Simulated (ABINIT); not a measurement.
# WN2 (P-6m2): G0W0 in ABINIT against the plane-wave cutoff, part 2 of 2

Aim: move the plane-wave cutoff of a G0W0 run on WN2 (P-6m2) over a wide range.

ABINIT 10.8.3; LDA and many-body steps on it, plane waves. Known limits of the many-body steps: not at the basis limit; no spin-orbit coupling; coarse k mesh.

So far. Step 5 (Empty states on the mesh, 3×3×4 mesh, 27 bands): On this mesh the gap is 1.260 eV. Step 6 (Screening, 3×3×4 mesh, 23 bands, screening to 106.1 eV): Local fields lower ε∞ by 7 %. On a Γ-centred mesh this coarse the value itself is usually too large, while a short band sum pulls it down.

## (8) Screening, 3×3×4 mesh, 23 bands, screening to 106.1 eV

This step: RPA screening on LDA, plane waves, norm-conserving pseudopotentials.

File run.abi:

```
acell 3*1.0 Angstrom
rprim 
  2.916411721865 -0.000000000017 0.000000000000
  -1.458205860918 2.525686639039 0.000000000000
  0.000000000000 0.000000000000 3.901108730000
ntypat 2
znucl 74 7
natom 3
typat 1 2 2
xred 
  0.666666666667 0.333333333333 0.500000000000
  0.000000000000 -0.000000000000 0.818249040000
  0.000000000000 -0.000000000000 0.181750960000
pp_dirpath "pseudos"
pseudos "W.upf, N.upf"
ecut 29
ngkpt 3 3 4
nshiftk 1
shiftk 0 0 0
kptopt 1
chksymbreak 0
istwfk *1
occopt 1
irdwfk 1
optdriver 3
nband 23
ecuteps 3.9
inclvkb 2
awtr 1
symchi 1
indata_prefix "in"
outdata_prefix "out"
tmpdata_prefix "tmp"
```

Started as:

```sh
$ OMP_NUM_THREADS=1 mpirun -n 4 abinit run.abi > log
```

Numbers of over 12 decimals in the logs are rounded to 6 here.

Log:

```text
.Version 10.8.3 of ABINIT. v10.8.2 released Aug 2026.

 Symmetries : space group P-6 m 2 (#187); Bravais hP (primitive hexag.)
[... echo of the input left out ...]
== DATASET  1 ==================================================================
-   mpi_nproc: 4, omp_nthreads: 1 (-1 if OMP is not activated)

--- !DatasetInfo
iteration_state: {dtset: 1, }
dimensions: {natom: 3, nkpt: 9, mband: 23, nsppol: 1, nspinor: 1, nspden: 1, mpw: 1464, }
cutoff_energies: {ecut:  29.0, pawecutdg:  -1.0, }
electrons: {nelect:   2.40000000E+01, charge:   0.00000000E+00, occopt:   1.00000000E+00, tsmear:   1.00000000E-02, }

 SCREENING: Calculation of the susceptibility and dielectric matrices

 Based on a program developped by R.W. Godby, V. Olevano, G. Onida, and L. Reining.
 Incorporated in ABINIT by V. Olevano, G.-M. Rignanese, and M. Torrent.
.Using double precision arithmetic ; gwpc =  8

[... cell and pseudopotentials left out ...]
--------------------------------------------------------------------------------

 ==== K-mesh for the wavefunctions ====
 Number of points in the irreducible wedge :     9
[... list of points left out ...]
 Together with 12 symmetry operations and time-reversal symmetry
 yields    36 points in the full Brillouin Zone.

 ==== Q-mesh for the screening function ====
 Number of points in the irreducible wedge :     9
[... list of points left out ...]
 Together with 12 symmetry operations and time-reversal symmetry
 yields    36 points in the full Brillouin Zone.

 setmesh: FFT mesh size selected  =    15x   15x   25
          total number of points  =         5625

 vcoul_init : cutoff-mode = AUXILIARY_FUNCTION
 q-points for optical limit:   1
     1)      0.000010    0.000020    0.000030

- screening: taking advantage of time-reversal symmetry
- Maximum band index for partially occupied states nbvw = 12
- Remaining bands to be divided among processors   nbcw = 11
- Number of bands treated by each node ~2

 Number of electrons calculated from density =   24.0000; Expected =   24.0000
 average of density, n =  0.123765
 r_s =    1.2448
 omega_plasma =   33.9355 [eV]

 calculating chi0 at frequencies [eV] :
  1    0.000000E+00    0.000000E+00
  2    0.000000E+00    3.393554E+01

--------------------------------------------------------------------------------
  q-point number  1        q = ( 0.000000, 0.000000, 0.000000) [r.l.u.]
--------------------------------------------------------------------------------
[... chi0 elements left out ...]
 For q-point:  0.000010 0.000020 0.000030
  dielectric constant =  17.1037
  dielectric constant without local fields =  18.4314

  Average fulfillment of the sum rule on Im[epsilon] for q-point    1 :     25.90  [%]
[... wings left out ...]
  q-point number  2        q = ( 0.333333, 0.000000, 0.000000) [r.l.u.]
--------------------------------------------------------------------------------
[... chi0 elements left out ...]
  Average fulfillment of the sum rule on Im[epsilon] for q-point    2 :     43.53  [%]

 [... 7 further q-points ...]
```

Elapsed: 2.9 s, on 4 MPI ranks of Arm Neoverse V1, shared host; peak memory 0.09 GiB; 11 s of CPU time.

This step gave:

```
ε∞ with local fields, on this mesh, along the program's q direction : 17.10
the same without local fields                                       : 18.43
plasma frequency                                                    : 33.94 eV
plane waves in the screening matrix                                 : 73
```

## (9) 29 Ha

The self-energy is evaluated for the states that the input lists, and the levels follow from it, in one-shot runs by the linearised quasiparticle equation.

This step: G0W0 on LDA, plane waves, norm-conserving pseudopotentials.

run.abi: that of step 8 with these lines changed.

```diff
@@ -24,8 +24,19 @@
 irdwfk 1
-optdriver 3
+optdriver 4
 nband 23
+gwcalctyp 0
+ecutsigx 29
+symsigma 1
+nkptgw 3
+kptgw 
+  0.3333333333 0.3333333333 0.5000000000
+  0.3333333333 0.3333333333 0.0000000000
+  0.0000000000 0.0000000000 0.0000000000
+bdgw 
+  11 14
+  11 14
+  10 14
 ecuteps 3.9
-inclvkb 2
-awtr 1
-symchi 1
+irdscr 1
+ppmodel 1
 indata_prefix "in"
```

Log:

```text
.Version 10.8.3 of ABINIT. v10.8.2 released Aug 2026.

 Symmetries : space group P-6 m 2 (#187); Bravais hP (primitive hexag.)
[... echo of the input left out ...]
== DATASET  1 ==================================================================
-   mpi_nproc: 4, omp_nthreads: 1 (-1 if OMP is not activated)

--- !DatasetInfo
iteration_state: {dtset: 1, }
dimensions: {natom: 3, nkpt: 9, mband: 23, nsppol: 1, nspinor: 1, nspden: 1, mpw: 1464, }
cutoff_energies: {ecut:  29.0, pawecutdg:  -1.0, }
electrons: {nelect:   2.40000000E+01, charge:   0.00000000E+00, occopt:   1.00000000E+00, tsmear:   1.00000000E-02, }

 SIGMA: Calculation of the GW corrections

 Based on a program developped by R.W. Godby, V. Olevano, G. Onida, and L. Reining.
 Incorporated in ABINIT by V. Olevano, G.-M. Rignanese, and M. Torrent.
.Using double precision arithmetic ; gwpc =  8

[... cell and pseudopotentials left out ...]
--------------------------------------------------------------------------------

 ==== K-mesh for the wavefunctions ====
 Number of points in the irreducible wedge :     9
[... list of points left out ...]
 Together with 12 symmetry operations and time-reversal symmetry
 yields    36 points in the full Brillouin Zone.

 ==== Q-mesh for screening function ====
 Number of points in the irreducible wedge :     9
[... list of points left out ...]
 Together with 12 symmetry operations and time-reversal symmetry
 yields    36 points in the full Brillouin Zone.

 vcoul_init : cutoff-mode = AUXILIARY_FUNCTION
 q-points for optical limit:   1
     1)      0.000010    0.000020    0.000030
 setmesh: FFT mesh size selected  =    24x   24x   36
          total number of points  =        20736

 Number of electrons calculated from density =   24.0000; Expected =   24.0000
[...]
number of plane-waves for wavefunctions          1421
 number of bands                                    23
 number of q-points in IBZ                           9
 number of frequencies                               2
 number of real frequencies                          1
 number of imag frequencies                          1

 matrix elements of self-energy operator (all in [eV])

 Perturbative Calculation

--- !SelfEnergy_ee
iteration_state: {dtset: 1, }
kpoint     : [   0.333,    0.333,    0.500, ]
spin       : 1
KS_gap     :    1.645
QP_gap     :    2.044
Delta_QP_KS:    0.399
data: !SigmaeeData |
     Band     E0 <VxcDFT>   SigX SigC(E0)      Z dSigC/dE  Sig(E)    E-E0       E
       11  10.584 -15.272 -17.949   3.660   0.808  -0.238 -14.478   0.794  11.378
       12  14.230 -17.988 -18.777   2.521   0.808  -0.237 -16.588   1.400  15.630
       13  15.876 -17.783 -12.302  -3.272   0.814  -0.228 -15.985   1.799  17.675
[...]
--- !SelfEnergy_ee
iteration_state: {dtset: 1, }
kpoint     : [   0.333,    0.333,    0.000, ]
spin       : 1
KS_gap     :    2.047
QP_gap     :    2.861
Delta_QP_KS:    0.814
data: !SigmaeeData |
     Band     E0 <VxcDFT>   SigX SigC(E0)      Z dSigC/dE  Sig(E)    E-E0       E
[...]
--- !SelfEnergy_ee
iteration_state: {dtset: 1, }
kpoint     : [   0.000,    0.000,    0.000, ]
spin       : 1
KS_gap     :    2.510
QP_gap     :    3.102
Delta_QP_KS:    0.592
data: !SigmaeeData |
     Band     E0 <VxcDFT>   SigX SigC(E0)      Z dSigC/dE  Sig(E)    E-E0       E
[...]
13  15.562 -17.594 -12.713  -2.436   0.815  -0.228 -15.602   1.992  17.554
       14  15.562 -17.594 -12.713  -2.436   0.815  -0.228 -15.602   1.992  17.554

== END DATASET(S) ==============================================================
================================================================================

 -outvars: echo values of variables after computation  --------
           etotal      0.0000000000E+00
            nband          23
             nkpt           9
          spgroup         187
 [... the other variables as echoed above ...]

 Calculation completed.
```

Elapsed: 2.6 s, on 4 MPI ranks; peak memory 0.09 GiB.

This step gave:

```yaml
g0w0_gap_on_the_points_computed: 1.807 eV
starting_gap_on_the_mesh: 1.260 eV
k_of_the_valence_top: 0.3333, 0.3333, 0.5
k_of_the_conduction_bottom: 0.3333, 0.3333, 0
z_at_the_valence_top: 0.808
z_at_the_conduction_bottom: 0.818
least_direct_g0w0_gap_on_the_computed_points: 2.045 eV
```

The gap on the mesh goes from 1.26 eV to 1.81 eV, a correction of +0.55 eV.

## (10) Screening, 3×3×4 mesh, 23 bands, screening to 106.1 eV

This step: RPA screening on LDA, plane waves, norm-conserving pseudopotentials.

run.abi: that of step 9 with these lines changed.

```diff
@@ -15,3 +15,3 @@
 pseudos "W.upf, N.upf"
-ecut 29
+ecut 36
 ngkpt 3 3 4
@@ -24,19 +24,8 @@
 irdwfk 1
-optdriver 4
+optdriver 3
 nband 23
-gwcalctyp 0
-ecutsigx 29
-symsigma 1
-nkptgw 3
-kptgw 
-  0.3333333333 0.3333333333 0.5000000000
-  0.3333333333 0.3333333333 0.0000000000
-  0.0000000000 0.0000000000 0.0000000000
-bdgw 
-  11 14
-  11 14
-  10 14
 ecuteps 3.9
-irdscr 1
-ppmodel 1
+inclvkb 2
+awtr 1
+symchi 1
 indata_prefix "in"
```

Log:

```text
.Version 10.8.3 of ABINIT. v10.8.2 released Aug 2026.

 Symmetries : space group P-6 m 2 (#187); Bravais hP (primitive hexag.)
[... echo of the input left out ...]
== DATASET  1 ==================================================================
-   mpi_nproc: 4, omp_nthreads: 1 (-1 if OMP is not activated)

--- !DatasetInfo
iteration_state: {dtset: 1, }
dimensions: {natom: 3, nkpt: 9, mband: 23, nsppol: 1, nspinor: 1, nspden: 1, mpw: 2041, }
cutoff_energies: {ecut:  36.0, pawecutdg:  -1.0, }
[...]
--------------------------------------------------------------------------------
[... chi0 elements left out ...]
 For q-point:  0.000010 0.000020 0.000030
  dielectric constant =  17.0825
  dielectric constant without local fields =  18.4097

  Average fulfillment of the sum rule on Im[epsilon] for q-point    1 :     25.88  [%]
[... wings left out ...]
  q-point number  2        q = ( 0.333333, 0.000000, 0.000000) [r.l.u.]
--------------------------------------------------------------------------------
[... chi0 elements left out ...]
  Average fulfillment of the sum rule on Im[epsilon] for q-point    2 :     43.52  [%]

 [... 7 further q-points ...]
```

Wall time 3.6 s (4 MPI ranks); peak memory 0.37 GiB; 14 s of CPU time.

This step gave:

| Property | Result |
| --- | --- |
| ε∞ with local fields, on this mesh, along the program's q direction | 17.08 |
| the same without local fields | 18.41 |
| plasma frequency | 33.94 eV |
| plane waves in the screening matrix | 73 |

## (11) 36 Ha

This step: G0W0 on LDA, plane waves, norm-conserving pseudopotentials.

run.abi: that of step 10 with these lines changed.

```diff
@@ -24,8 +24,19 @@
 irdwfk 1
-optdriver 3
+optdriver 4
 nband 23
+gwcalctyp 0
+ecutsigx 36
+symsigma 1
+nkptgw 3
+kptgw 
+  0.3333333333 0.3333333333 0.5000000000
+  0.3333333333 0.3333333333 0.0000000000
+  0.0000000000 0.0000000000 0.0000000000
+bdgw 
+  11 14
+  11 14
+  10 14
 ecuteps 3.9
-inclvkb 2
-awtr 1
-symchi 1
+irdscr 1
+ppmodel 1
 indata_prefix "in"
```

Log:

```text
.Version 10.8.3 of ABINIT. v10.8.2 released Aug 2026.

 Symmetries : space group P-6 m 2 (#187); Bravais hP (primitive hexag.)
[... echo of the input left out ...]
== DATASET  1 ==================================================================
-   mpi_nproc: 4, omp_nthreads: 1 (-1 if OMP is not activated)

--- !DatasetInfo
iteration_state: {dtset: 1, }
dimensions: {natom: 3, nkpt: 9, mband: 23, nsppol: 1, nspinor: 1, nspden: 1, mpw: 2041, }
cutoff_energies: {ecut:  36.0, pawecutdg:  -1.0, }
[...]
Band     E0 <VxcDFT>   SigX SigC(E0)      Z dSigC/dE  Sig(E)    E-E0       E
[...]
13  15.556 -17.597 -12.717  -2.436   0.814  -0.228 -15.606   1.990  17.547
       14  15.556 -17.597 -12.717  -2.436   0.814  -0.228 -15.606   1.990  17.547

== END DATASET(S) ==============================================================
================================================================================

 -outvars: echo values of variables after computation  --------
           etotal      0.0000000000E+00
            nband          23
             nkpt           9
          spgroup         187
 [... the other variables as echoed above ...]

 Calculation completed.
```

Run time: 2.9 s. Hardware: 4 MPI ranks; peak memory 0.09 GiB.

Numbers from this step:

* G0W0 gap on the points computed: 1.808 eV
* starting gap on the mesh: 1.260 eV
* k of the valence top: 0.3333, 0.3333, 0.5
* k of the conduction bottom: 0.3333, 0.3333, 0
* least direct G0W0 gap on the computed points: 2.052 eV

Against the run before, the gap moves by +0.001 eV.

## (12) Screening, 3×3×4 mesh, 23 bands, screening to 106.1 eV

This step: RPA screening on LDA, plane waves, norm-conserving pseudopotentials.

run.abi: that of step 11 with these lines changed.

```diff
@@ -15,3 +15,3 @@
 pseudos "W.upf, N.upf"
-ecut 36
+ecut 45
 ngkpt 3 3 4
@@ -24,19 +24,8 @@
 irdwfk 1
-optdriver 4
+optdriver 3
 nband 23
-gwcalctyp 0
-ecutsigx 36
-symsigma 1
-nkptgw 3
-kptgw 
-  0.3333333333 0.3333333333 0.5000000000
-  0.3333333333 0.3333333333 0.0000000000
-  0.0000000000 0.0000000000 0.0000000000
-bdgw 
-  11 14
-  11 14
-  10 14
 ecuteps 3.9
-irdscr 1
-ppmodel 1
+inclvkb 2
+awtr 1
+symchi 1
 indata_prefix "in"
```

Log:

```text
.Version 10.8.3 of ABINIT. v10.8.2 released Aug 2026.

 Symmetries : space group P-6 m 2 (#187); Bravais hP (primitive hexag.)
[... echo of the input left out ...]
== DATASET  1 ==================================================================
-   mpi_nproc: 4, omp_nthreads: 1 (-1 if OMP is not activated)

--- !DatasetInfo
iteration_state: {dtset: 1, }
dimensions: {natom: 3, nkpt: 9, mband: 23, nsppol: 1, nspinor: 1, nspden: 1, mpw: 2854, }
cutoff_energies: {ecut:  45.0, pawecutdg:  -1.0, }
[...]
--------------------------------------------------------------------------------
[... chi0 elements left out ...]
 For q-point:  0.000010 0.000020 0.000030
  dielectric constant =  17.0849
  dielectric constant without local fields =  18.4123

  Average fulfillment of the sum rule on Im[epsilon] for q-point    1 :     25.88  [%]
[... wings left out ...]
  q-point number  2        q = ( 0.333333, 0.000000, 0.000000) [r.l.u.]
--------------------------------------------------------------------------------
[... chi0 elements left out ...]
  Average fulfillment of the sum rule on Im[epsilon] for q-point    2 :     43.54  [%]

 [... 7 further q-points ...]
```

It took 4.1 s on 4 MPI ranks; peak memory 0.42 GiB; 16 s of CPU time.

Numbers from this step:

```yaml
eps_infinity_with_local_fields_on_this_mesh_along_the_program_s_q_direction: 17.08
the_same_without_local_fields: 18.41
plasma_frequency: 33.94 eV
plane_waves_in_the_screening_matrix: 73
```

## (13) 45 Ha

This step: G0W0 on LDA, plane waves, norm-conserving pseudopotentials.

run.abi: that of step 12 with these lines changed.

```diff
@@ -24,8 +24,19 @@
 irdwfk 1
-optdriver 3
+optdriver 4
 nband 23
+gwcalctyp 0
+ecutsigx 45
+symsigma 1
+nkptgw 3
+kptgw 
+  0.3333333333 0.3333333333 0.5000000000
+  0.3333333333 0.3333333333 0.0000000000
+  0.0000000000 0.0000000000 0.0000000000
+bdgw 
+  11 14
+  11 14
+  10 14
 ecuteps 3.9
-inclvkb 2
-awtr 1
-symchi 1
+irdscr 1
+ppmodel 1
 indata_prefix "in"
```

Log:

```text
.Version 10.8.3 of ABINIT. v10.8.2 released Aug 2026.

 Symmetries : space group P-6 m 2 (#187); Bravais hP (primitive hexag.)
[... echo of the input left out ...]
== DATASET  1 ==================================================================
-   mpi_nproc: 4, omp_nthreads: 1 (-1 if OMP is not activated)

--- !DatasetInfo
iteration_state: {dtset: 1, }
dimensions: {natom: 3, nkpt: 9, mband: 23, nsppol: 1, nspinor: 1, nspden: 1, mpw: 2854, }
cutoff_energies: {ecut:  45.0, pawecutdg:  -1.0, }
[...]
Band     E0 <VxcDFT>   SigX SigC(E0)      Z dSigC/dE  Sig(E)    E-E0       E
[...]
13  15.556 -17.597 -12.718  -2.435   0.814  -0.228 -15.606   1.990  17.546
       14  15.556 -17.597 -12.718  -2.435   0.814  -0.228 -15.606   1.990  17.546

== END DATASET(S) ==============================================================
================================================================================

 -outvars: echo values of variables after computation  --------
           etotal      0.0000000000E+00
            nband          23
             nkpt           9
          spgroup         187
 [... the other variables as echoed above ...]

 Calculation completed.
```

The job ended after 3.1 s (4 MPI ranks; peak memory 0.28 GiB).

Numbers from this step:

| Property | Result |
| --- | --- |
| G0W0 gap on the points computed | 1.810 eV |
| starting gap on the mesh | 1.260 eV |
| k of the valence top | 0.3333, 0.3333, 0.5 |
| k of the conduction bottom | 0.3333, 0.3333, 0 |
| least direct G0W0 gap on the computed points | 2.053 eV |

Against the run before, the gap moves by +0.002 eV.

## (14) Side by side

Times are wall times on 4 MPI ranks of Arm Neoverse V1, shared host, good to a factor of about two. A run's time includes the screening step that it read.

| run | mesh | bands | screening cutoff (eV) | DFT gap (eV) | gap on the mesh (eV) | direct (eV) | ε∞ used | time |
| --- | --- | --- | --- | --- | --- | --- | --- | --- |
| 22 Ha | 3×3×4 | 23 | 106.1 | 1.239 | 1.781 | 1.988 | 17.31 | 5.5 s |
| 29 Ha | 3×3×4 | 23 | 106.1 | 1.260 | 1.807 | 2.045 | 17.10 | 5.5 s |
| 36 Ha | 3×3×4 | 23 | 106.1 | 1.260 | 1.808 | 2.052 | 17.08 | 6.5 s |
| 45 Ha | 3×3×4 | 23 | 106.1 | 1.260 | 1.810 | 2.053 | 17.08 | 7.2 s |

## (15) Results

```
22 Ha        : 1.781 eV
29 Ha        : 1.807 eV
36 Ha        : 1.808 eV
45 Ha        : 1.810 eV
known limits : not at the basis limit; no spin-orbit coupling; coarse k mesh
```

In words: The setting moved: plane-wave cutoff. From 22 Ha to 45 Ha the gap moves by +0.03 eV. It holds to 0.03 eV from 22 Ha on. Bands and screening cutoff are coupled, so a series along one setting does not show full convergence. Bands and cutoff are finite, so the gap is not at the basis limit. The miss can reach some tenths of an eV and take either sign; the mesh is an error of its own. In the G0W0 runs levels were corrected at 3 k points alone, so a gap called «on the mesh» is the least over those, and an edge elsewhere would be missed. The 3×3×4 mesh is coarse for this cell, which bears on the long-range parts of exchange and screening. The many-body steps are scalar-relativistic: spin-orbit coupling is not in them.

[Paths, hosts, dates, memory and timing lines, banners, echoed tables and standing remarks are left out of the program output.]

[Logs are printed without paths, hosts, clocks, repeated set-up lines and the standing remarks that a program may print on its own settings, such as how far it seeks lower states.]

[Runs of the session that timed out or met a known fault of the program may be left out.]

[Hosts, paths, dates, database ids (printed as entryN), source tags and the programs' standing remarks are cut or masked in the printed files.]

[G0W0 gaps are taken among the corrected bands and points alone; a level outside them can change the order at an edge.]

[Where the unnamed code stands beside ABINIT at settings called matched, ABINIT's density can come from a denser mesh and the files from another edition; pairs whose starting gaps differed by over 0.03 eV were left out, so agreement reads better than it is.]
